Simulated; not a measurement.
## From PBE to G0W0: NbS2Cl2 (layers cut from the bulk crystal)

How far does one-shot GW move the PBE gap of NbS2Cl2 (layers cut from the bulk crystal)?

Method: PBE, then G0W0 on it, plane waves, PAW.

## 1. The structure

The cell holds 10 atoms: 4 S, 4 Cl and 2 Nb. Cell: a = 6.356 Å, b = 6.238 Å, c = 31.300 Å, α = 90.0°, β = 90.0°, γ = 119.4°. It derives from NbS2Cl2. Vacuum lies along c.

The structure was relaxed with PBE-D3(BJ). The runs that relaxed it are not among those shown. The Coulomb interaction is cut off across the vacuum.

## 2. Bands along the symmetry lines

The cheap functional maps the bands first; the places of the edges decide which points the dearer methods must see.

This step: DFT, PBE, plane waves, PAW; PAW set soft_1.

The input, input.yaml:

```yaml
crystal:
  lattice:
    - [6.3563652822, 0.0184307147, 0.0]
    - [-3.0768572646, 5.4266171689, 0.0]
    - [0.0, 0.0, 31.3]
  atoms:
    - { symbol: S, position: [1.0, 0.1511311842, 0.4349992932] }
    - { symbol: Cl, position: [0.4135834069, 0.0202418744, 0.453724526] }
    - { symbol: Cl, position: [0.5864165931, 0.6066584675, 0.453724526] }
    - { symbol: S, position: [1.0, 0.4166964946, 0.4720881732] }
    - { symbol: Nb, position: [0.7406669495, 0.9941661357, 0.5] }
    - { symbol: Nb, position: [0.2593330505, 0.2534991863, 0.5] }
    - { symbol: S, position: [1.0, 0.8309688274, 0.5279118268] }
    - { symbol: Cl, position: [0.4135834069, 0.6410068545, 0.546275474] }
    - { symbol: Cl, position: [0.5864165931, 0.2274234476, 0.546275474] }
    - { symbol: S, position: [1.0, 0.0965341378, 0.5650007068] }
  periodic: [true, true, false]
kpoints:
  mp_grid: { grid: [3, 3, 1] }
  band_path:
    path:
      - [0, 0, 0]
      - [0.5, 0, 0]
      - [0.3333333333333, 0.3333333333333, 0]
      - [0, 0, 0]
    npoints: 10
hamiltonian:
  xc: pbe
  pseudopotentials: { kind: paw, paw: { folder: soft_1 } }
scf:
  occupations: { method: fermi_dirac, width: 0.02 }
  n_extra_bands: 7
output:
  eigenvalues: true
  write_density: true
  write_potential: true
  elf: true
  volumetric_format: npy
```

Started as:

```console
$ dft run input.yaml --threads 4 --pin off --max-ram 17510MiB --backend cpu --events-out ev --progress --plain --runs-dir out
```

Numbers of over 12 decimals in the logs are rounded to 6 here.

The program printed:

```text
scf.n_extra_bands = 7 over 39 filled bands (N_el = 78.0): the run solves 46 bands
Engine: dft, aarch64-unknown-linux-gnu
Pseudopotentials: kind: paw
Pseudopotential: S, paw, valence charge 6, recommended cutoff 420 eV (normal), soft_1/S.paw
Pseudopotential: Cl, paw, valence charge 7, recommended cutoff 420 eV (normal), soft_1/Cl.paw
Pseudopotential: Nb, paw, valence charge 13, recommended cutoff 420 eV (normal), soft_1/Nb.paw
Functional definition: PBE
  parameter kappa = 0.804
  parameter beta = 0.066725
  exchange = pbe_x(kappa = kappa, mu = beta*pi^2/3)
  correlation = pbe_c(beta = beta)
Crystal: 10 atoms, lattice volume = 1081.423 Å³
Basis set: ecut = 420 eV, 21253 PW (Γ)
Bands: 46, of which v1, the nominal top of the filled ones, is band 39 counted from 1 (38 counted from 0)
Symmetry: 4 space group operations
Space group: C2/m (ITA 12), of the structure as read, at distance tolerance 1.0e-4 Å
k-points: 4 of 9
Non-local potential: S, projectors of the file, l = 0: 2, l = 1: 2, l = 2: 1
Non-local potential: Cl, projectors of the file, l = 0: 2, l = 1: 2, l = 2: 1
Non-local potential: Nb, projectors of the file, l = 0: 3, l = 1: 2, l = 2: 2, l = 3: 1
PAW form: soft (Blöchl's): semilocal exchange-correlation on the pseudo side does not see the compensation charge
PAW one-centre angular grid: S, 110 points (default); XC on 64 Gauss nodes
PAW one-centre angular grid: Cl, 110 points (default); XC on 64 Gauss nodes
PAW one-centre angular grid: Nb, 590 points (default); XC on 64 Gauss nodes
Initial density: superposition of atomic densities (neutral atoms: chi_scale 0, normalization atom)
Initial wavefunctions: pseudopotential atomic-orbital guess
Functional: x = pbe(κ = 0.804, μ = 0.219515), c = pbe(β = 0.066725)
SCF iter   1: F=—  HF=-17044.815638 eV  |F-HF|=—  |Δ(HF+E_count)|=         —  Δρ=2.79e-2  dr2=1.31e1  ethr=3.10e-3  ⟨swp⟩=12.2  Hψ=1240  notcnv=0
preconditioner: auto → Resta (q_TF=auto, 1.760 Å⁻¹)  ε∞=1.8  [insulator: Δε(μ)=1.525 eV  Ē_g=9.706 eV  σ=0.020 eV  W_gap=1.00  n_scr=94 (ndim 8)  ℏωp=8.9 eV  f_vac=0.770  D(μ)=0.00/eV (n_scr^D=0)  ε∞_Penn≈1.8  vacuum switching on, ρ_ref=6.8e-3 e/Å³]
SCF iter   2: F=—  HF=-17042.547221 eV  |F-HF|=—  |Δ(HF+E_count)|=    2.27e0  Δρ=1.69e-2  dr2=8.51e0  ethr=3.10e-3  ⟨swp⟩=5.2  Hψ=525  notcnv=0  defer=6
SCF iter   3: F=—  HF=-17041.455535 eV  |F-HF|=—  |Δ(HF+E_count)|=    1.09e0  Δρ=8.58e-3  dr2=9.69e-1  ethr=3.10e-3  ⟨swp⟩=5.0  Hψ=577  notcnv=0  defer=6
SCF iter   4: F=—  HF=-17041.292354 eV  |F-HF|=—  |Δ(HF+E_count)|=   1.63e-1  Δρ=3.00e-3  dr2=5.20e-2  ethr=1.24e-3  ⟨swp⟩=4.2  Hψ=379  notcnv=0  defer=5
SCF iter   5: F=—  HF=-17041.289602 eV  |F-HF|=—  |Δ(HF+E_count)|=   2.75e-3  Δρ=7.25e-4  dr2=7.36e-3  ethr=6.67e-5  ⟨swp⟩=4.8  Hψ=495  notcnv=0  defer=5
SCF iter   6: F=—  HF=-17041.288541 eV  |F-HF|=—  |Δ(HF+E_count)|=   1.06e-3  Δρ=1.86e-4  dr2=3.42e-4  ethr=9.44e-6  ⟨swp⟩=3.8  Hψ=445  notcnv=0  defer=5
SCF iter   7: F=—  HF=-17041.288588 eV  |F-HF|=—  |Δ(HF+E_count)|=   4.70e-5  Δρ=6.76e-5  dr2=6.03e-5  ethr=4.38e-7  ⟨swp⟩=3.0  Hψ=456  notcnv=0  defer=5
SCF iter   8: F=—  HF=-17041.288587 eV  |F-HF|=—  |Δ(HF+E_count)|=   1.24e-6  Δρ=2.26e-5  dr2=4.23e-6  ethr=7.73e-8  ⟨swp⟩=2.0  Hψ=282  notcnv=0  defer=5
SCF iter   9: F=—  HF=-17041.288588 eV  |F-HF|=—  |Δ(HF+E_count)|=   8.00e-7  Δρ=7.92e-6  dr2=7.03e-7  ethr=5.42e-9  ⟨swp⟩=3.2  Hψ=409  notcnv=0  defer=5
SCF iter  10: F=-17041.288588 eV  HF=-17041.288588 eV  |F-HF|=1.05e-8  |Δ(HF+E_count)|=   2.83e-7  Δρ=1.70e-6  dr2=4.12e-8  ethr=1.28e-10  ⟨swp⟩=15.5  Hψ=972  notcnv=0
SCF 1 converged in 10 iterations: F = -17041.288588 eV  dr2 = 4.12e-8
  greatest PAW one-centre occupation: 0.998 electrons in one spin orbital (limit 2), on the Nb atom at site 5 (counted from 0), in its partial waves of l = 0
NSCF: frozen V_eff on 31 k-points
WARN: The output density's exchange-correlation potential varies sharply where the density is thin. Do not read a vacuum level from v_tot or v_xc, or from such a field of the output density. On a cell that repeats whose density bears no net charge and no dipole along the vacuum's axis use v_es (v_loc + v_h of the components); under efield.dipole_correction with no amplitude use v_es + v_field, which holds any externa [...]
SCF converged after 10 iterations
Free energy (F): -17041.288588 eV
Harris-Foulkes:  -17041.288588 eV  (|F-HF|=1.05e-8)
Internal energy: -17041.288588 eV  (E = F + TS)
E sigma→0 (E₀):  -17041.288588 eV
Fermi energy:    -4.785594 eV
--- Per-component energies (eV) ---
  E_band       = -1412.243440
  E_kinetic    = 1777.513088
  E_local      = -104090.798175  (includes V_loc(G=0)·N_el)
  E_nonlocal   = 451.600652
  E_hartree    = 50965.038760
  E_xc         = -1116.060470
  E_vxc        = -1196.918401  (∫ρ·V_xc dr)
  E_paw        = -11233.884078  (= ΣΔE_a)
  E_vpaw       = -283.706653  (= ΣTr[D̂ρ^β])
  E_aug_tail   = 0.000531  (compensation charges beyond the density's cutoff)
  E_ewald      = 46205.301104
  E_smearing   = -0.000000  (= −TS)
  E_closure    = -0.000000  (closes the sum)
  Σ components = -17041.288588   (vs F -17041.288588, Δ=0.00e0)
--- Band table (eV) ---
  k-point 0: bands = [... 35 lower, -7.1569, -7.1447, -6.6409, -5.7718, -3.8133, -3.2914, -3.0602, -2.7255, ... 3 higher]
  k-point 1: bands = [... 35 lower, -7.2957, -6.8308, -6.5290, -5.6869, -3.6765, -3.3748, -3.2812, -2.9874, ... 3 higher]
  k-point 2: bands = [... 35 lower, -7.1505, -7.0896, -6.6637, -5.6423, -3.9397, -3.3149, -3.2598, -2.9315, ... 3 higher]
  k-point 3: bands = [... 35 lower, -7.1895, -7.0543, -6.4929, -5.6562, -3.5322, -3.4866, -3.4042, -3.0382, ... 3 higher]
```

The job ended after 18 s (4 threads of Arm Neoverse V1, shared host; peak memory 1.7 GiB; 70 s of CPU time).

This step gave:

```yaml
filled_bands: 39
gap: 1.638 eV
valence_top_at: k = (0.400, 0.000, 0.000)
conduction_bottom_at: M
least_direct_gap: 1.639 eV
cell_height: 31.30 Å
thickness_between_outer_atoms: 4.069 Å
ionisation_potential_top_face: 5.640 eV
electron_affinity_top_face: 4.003 eV
```

The gap is indirect, with the least direct gap 0.002 eV higher.

Electronic bands along the path, in eV, zero at the top of the highest nominally filled band:

```csv
point,band 36,band 37,band 38,band 39,band 40,band 41,band 42,band 43
Γ,-1.52,-1.50,-1.00,-0.13,1.83,2.35,2.58,2.91
halfway,-1.52,-1.47,-1.00,-0.02,1.76,2.32,2.37,2.77
M,-1.60,-1.39,-1.06,0.00,1.64,2.29,2.48,2.65
halfway,-1.52,-1.45,-0.98,0.00,1.77,2.18,2.41,2.65
K,-1.55,-1.41,-0.85,-0.02,2.11,2.15,2.24,2.60
halfway,-1.60,-1.26,-0.97,-0.03,1.81,2.28,2.41,2.63
Γ,-1.52,-1.50,-1.00,-0.13,1.83,2.35,2.58,2.91
```

ELF in the ca plane at fractional y = 0.020, with atoms of Cl and Nb within 0.2 Å of it. It is the smooth field of the valence electrons, not physical close to the nuclei.

Ten even steps from '0' (0.00) to '9' (0.92), each cell a mean:
```
00000000000025789888732323564489975200000000
00000000000025799999623531488899974100000000
00000000000014689998436764379999752100000000
00000000000002457775367467346766421000000000
00000000000000112222267467212211000000000000
00000000000000000011136774111000000000000000
00000000000000001345522332233210000000000000
00000000000000025789973113566531000000000000
00000000000000258987896213677642100000000000
00000000000001369973587202577642000000000000
00000000000000368985787201234321000000000000
00000000000000136888885111110000000000000000
00000000000000002467752123210000000000000000
00000000000000000012211256532222110000000000
00000000000000112222101356655566531000000000
00000000000002356666312355677788863100000000
00000000000014678888633344575589974200000000
```
Columns run along c (16.0 Å, from fractional 0.23 to 0.74 of the cell), rows up along a (6.4 Å). Atoms in or near the plane, at fractional coordinates: Cl at (0.45, 0.41), Nb at (0.50, 0.74).

Valence density in the ca plane at fractional y = 0.020, with atoms of Cl and Nb within 0.2 Å of it. It is the smooth field of the valence electrons, not physical close to the nuclei.

Values in e/Å³, 9 rows by 16 columns, each cell a mean:
```
0.0 0.0 0.0 0.0 0.0 0.2 0.8 0.5 0.6 0.6 1.0 0.5 0.0 0.0 0.0 0.0
0.0 0.0 0.0 0.0 0.0 0.1 0.4 0.7 3.7 1.1 0.5 0.2 0.0 0.0 0.0 0.0
0.0 0.0 0.0 0.0 0.0 0.0 0.1 0.6 4.1 1.2 0.1 0.0 0.0 0.0 0.0 0.0
0.0 0.0 0.0 0.0 0.0 0.0 0.2 0.4 0.8 0.3 0.1 0.0 0.0 0.0 0.0 0.0
0.0 0.0 0.0 0.0 0.0 0.0 0.9 1.3 0.2 0.2 0.2 0.0 0.0 0.0 0.0 0.0
0.0 0.0 0.0 0.0 0.0 0.1 1.1 1.3 0.2 0.1 0.1 0.0 0.0 0.0 0.0 0.0
0.0 0.0 0.0 0.0 0.0 0.0 0.4 0.6 0.2 0.2 0.1 0.0 0.0 0.0 0.0 0.0
0.0 0.0 0.0 0.0 0.0 0.0 0.1 0.1 0.3 0.5 0.3 0.1 0.0 0.0 0.0 0.0
0.0 0.0 0.0 0.0 0.0 0.1 0.4 0.2 0.3 0.6 0.9 0.4 0.0 0.0 0.0 0.0
```
Columns run along c (16.0 Å, from fractional 0.23 to 0.74 of the cell), rows up along a (6.4 Å). Atoms in or near the plane, at fractional coordinates: Cl at (0.45, 0.41), Nb at (0.50, 0.74).

## 3. The quasiparticle correction

G0W0 replaces the xc potential by the self-energy, built once from these orbitals. Only a window of levels is corrected, while the sums run over the empty bands that the input names. This step takes PAW set soft_1 files.

This step: G0W0 on PBE, plane waves, PAW; PAW set soft_1.

input.yaml, the sections that differ from step 2:

```yaml
kpoints:
  mp_grid: { grid: [3, 3, 1] }
scf:
  occupations: { method: fixed }
  convergence: { dr2_threshold: 1.0e-10 }
gw:
  n_empty_bands: 868
  ecut_chi: 50.0
  qp_bands: [v3, c3]
  qp_kpoints: band_edges
  screening: { model: contour_deformation }
# crystal, hamiltonian: as in step 2
# output: removed
```

The program printed:

```text
[...]
Crystal: 10 atoms, lattice volume = 1081.423 Å³
Basis set: ecut = 420 eV, 21253 PW (Γ)
Bands: 49, of which v1, the nominal top of the filled ones, is band 39 counted from 1 (38 counted from 0)
Symmetry: 4 space group operations
[...]
k-points: 4 of 9
[...]
SCF iter   1: F=—  HF=-17044.809404 eV  |F-HF|=—  |Δ(HF+E_count)|=         —  Δρ=2.78e-2  dr2=1.30e1  ethr=3.10e-3  ⟨swp⟩=7.0  Hψ=1063  notcnv=0  defer=27
[...]
SCF iter  13: F=-17041.288588 eV  HF=-17041.288588 eV  |F-HF|=3.64e-11  |Δ(HF+E_count)|=  1.60e-10  Δρ=5.46e-8  dr2=6.28e-11  ethr=1.00e-12  ⟨swp⟩=20.2  Hψ=1096  notcnv=0
SCF 1 converged in 13 iterations: F = -17041.288588 eV  dr2 = 6.28e-11
[...]
NSCF: frozen V_eff on 4 k-points
G₀W₀ screening: q 1/4
[... further progress lines ...]
[...]
SCF converged after 13 iterations
Free energy (F): -17041.288588 eV
[...]
Internal energy: -17041.288588 eV  (E = F + TS)
E sigma→0 (E₀):  -17041.288588 eV
Fermi energy:    -5.642229 eV
[...]
--- Band table (eV) ---
  k-point 0: bands = [... 35 lower, -7.1568, -7.1446, -6.6409, -5.7718, -3.8134, -3.2914, -3.0602, -2.7254, ... 6 higher]
  k-point 1: bands = [... 35 lower, -7.2957, -6.8308, -6.5290, -5.6869, -3.6765, -3.3748, -3.2812, -2.9874, ... 6 higher]
  k-point 2: bands = [... 35 lower, -7.1504, -7.0896, -6.6637, -5.6422, -3.9397, -3.3149, -3.2598, -2.9315, ... 6 higher]
  k-point 3: bands = [... 35 lower, -7.1895, -7.0543, -6.4929, -5.6561, -3.5322, -3.4866, -3.4042, -3.0382, ... 6 higher]
--- G₀W₀: contour deformation, 6 samples at zero and on the imaginary axis and 1 off it, 9 q-points, 868 empty bands' worth ---
  eigenvalues of the whole cell's RPA ε∞ on this k-mesh (on a slab, of 1 + 4πα/V) = 1.1506, 1.8737, 2.0126; static W/v taken at q = 0 is 0.661377
  gw.qp_kpoints: band_edges: 4 of 4 stored k-points solved, in 1 pass; an edge of the gap read off the rows below is read off those points alone
    ik  band        ε_KS         Σx   Σc(E_QP)       V_xc       Z   E_QP_lin       E_QP  E_QP is
     0    37     -7.1446   -19.8169     2.4788   -16.6803  0.7477    -7.8132    -7.8024  root
     0    38     -6.6409   -18.3067     1.7533   -16.0071  0.7553    -7.1940    -7.1872  root
     0    39     -5.7718   -19.0454     1.1155   -17.6216  0.7542    -6.0820    -6.0802  root
     0    40     -3.8134   -10.3550    -3.4640   -15.0987  0.7620    -2.4871    -2.5336  root
     0    41     -3.2914   -13.0397    -4.2997   -18.7168  0.7486    -1.8493    -1.9139  root
     0    42     -3.0602   -11.8225    -4.0682   -17.2133  0.7487    -1.6748    -1.7375  root
     1    37     -6.8308   -19.4056     2.2052   -16.5808  0.7548    -7.4593    -7.4504  root
     1    38     -6.5290   -18.6850     1.8918   -16.2332  0.7555    -7.0962    -7.0889  root
     1    39     -5.6869   -19.0405     1.1526   -17.5625  0.7562    -6.0142    -6.0123  root
     1    40     -3.6765   -10.8472    -3.8607   -16.0124  0.7602    -2.3196    -2.3720  root
     1    41     -3.3748   -12.0516    -4.1156   -17.5180  0.7538    -1.9645    -2.0239  root
     1    42     -3.2812   -12.1157    -4.1786   -17.6387  0.7528    -1.8763    -1.9368  root
     2    37     -7.0896   -19.9914     2.4754   -16.8512  0.7476    -7.7649    -7.7543  root
     2    38     -6.6637   -18.3441     1.9012   -15.8583  0.7547    -7.2566    -7.2484  root
     2    39     -5.6422   -18.8280     1.0963   -17.3996  0.7570    -5.9764    -5.9744  root
     2    40     -3.9397   -11.0832    -3.8059   -16.1885  0.7615    -2.5930    -2.6403  root
     2    41     -3.3149   -12.5014    -4.2509   -18.1211  0.7527    -1.8827    -1.9460  root
     2    42     -3.2598   -11.9557    -4.0396   -17.3430  0.7520    -1.8494    -1.9121  root
     3    37     -7.0543   -18.8461     2.0281   -16.2284  0.7511    -7.6519    -7.6439  root
     3    38     -6.4929   -18.7629     2.0494   -16.1050  0.7570    -7.1100    -7.1015  root
     3    39     -5.6561   -18.8703     1.1013   -17.4443  0.7563    -5.9828    -5.9809  root
     3    40     -3.5322   -10.9963    -3.8758   -16.1799  0.7575    -2.1688    -2.2245  root
     3    41     -3.4866   -12.6421    -4.2706   -18.2847  0.7556    -2.0574    -2.1146  root
     3    42     -3.4042   -11.5975    -4.1123   -17.0337  0.7559    -2.0228    -2.0803  root
```

Elapsed: 9.1 min, on 4 threads; peak memory 13 GiB.

This step gave:

```yaml
bands_summed: 907
plane_waves_in_the_screening_matrix: 901
q_points_in_the_mesh: 9
g0w0_gap_on_the_mesh: 3.334 eV
k_of_the_valence_top: 0.3333, 0, 0
k_of_the_conduction_bottom: 0.3333, 0, 0
starting_gap_on_the_mesh: 1.703 eV
z_at_the_valence_top: 0.7570
z_at_the_conduction_bottom: 0.7615
least_direct_g0w0_gap_on_the_computed_points: 3.334 eV
```

The gap on the mesh goes from 1.70 eV to 3.33 eV, a correction of +1.63 eV. Between the two edge states, bare exchange in place of the xc potential would open the gap by 6.53 eV, and correlation takes back 4.90 eV. The start differs from the 1.64 eV found before because this mesh misses an edge.

Limits: finite bands, cutoff and mesh; coarse mesh for a sheet; no spin-orbit coupling. v1 is the top filled band, c1 the lowest empty one. The levels before and after the correction (eV, zero at the valence-band top of each column):

|  | conduction bottom | valence top |
| --- | --- | --- |
| Kohn-Sham | 1.70 | 0.00 |
| G0W0 | 3.33 | 0.00 |

```
                    level  occupation  energy (eV)
Kohn-Sham  (0.333 0 0) v3           2       -1.447
Kohn-Sham  (0.333 0 0) v2           2       -1.022
Kohn-Sham  (0.333 0 0) v1           2        0.000
Kohn-Sham  (0.333 0 0) c1           0        1.703
Kohn-Sham  (0.333 0 0) c2           0        2.327
Kohn-Sham  (0.333 0 0) c3           0        2.382
     G0W0  (0.333 0 0) v3           2       -1.780
     G0W0  (0.333 0 0) v2           2       -1.274
     G0W0  (0.333 0 0) v1           2        0.000
     G0W0  (0.333 0 0) c1           0        3.334
     G0W0  (0.333 0 0) c2           0        4.028
     G0W0  (0.333 0 0) c3           0        4.062
```

How the two edges are built up, in eV (the quasiparticle level is the starting level plus Σx plus Σc less Vxc):

```csv
run,edge,start,Σx,Σc,Vxc,Z,QP
G0W0,valence top,-5.64,-18.83,1.10,-17.40,0.76,-5.97
G0W0,conduction bottom,-3.94,-11.08,-3.81,-16.19,0.76,-2.64
```

The mesh misses an edge: the PBE gap is 1.70 eV on it and 1.64 eV over path and its own mesh together. Taking the shift of +1.63 eV as rigid gives 3.27 eV for the zone.

(Part 1 of 2 ends here.)

[Paths, hosts, dates, memory and timing lines, banners, echoed tables and standing remarks are left out of the program output.]

[Logs are printed without paths, hosts, clocks, repeated set-up lines and the standing remarks that a program may print on its own settings, such as how far it seeks lower states.]

[Runs of the session that timed out or met a known fault of the program may be left out.]

[Cells called generated may have been cut or substituted from an entry of the Crystallography Open Database or the Materials Project.]

[Hosts, paths, dates, database ids (printed as entryN), source tags and the programs' standing remarks are cut or masked in the printed files.]
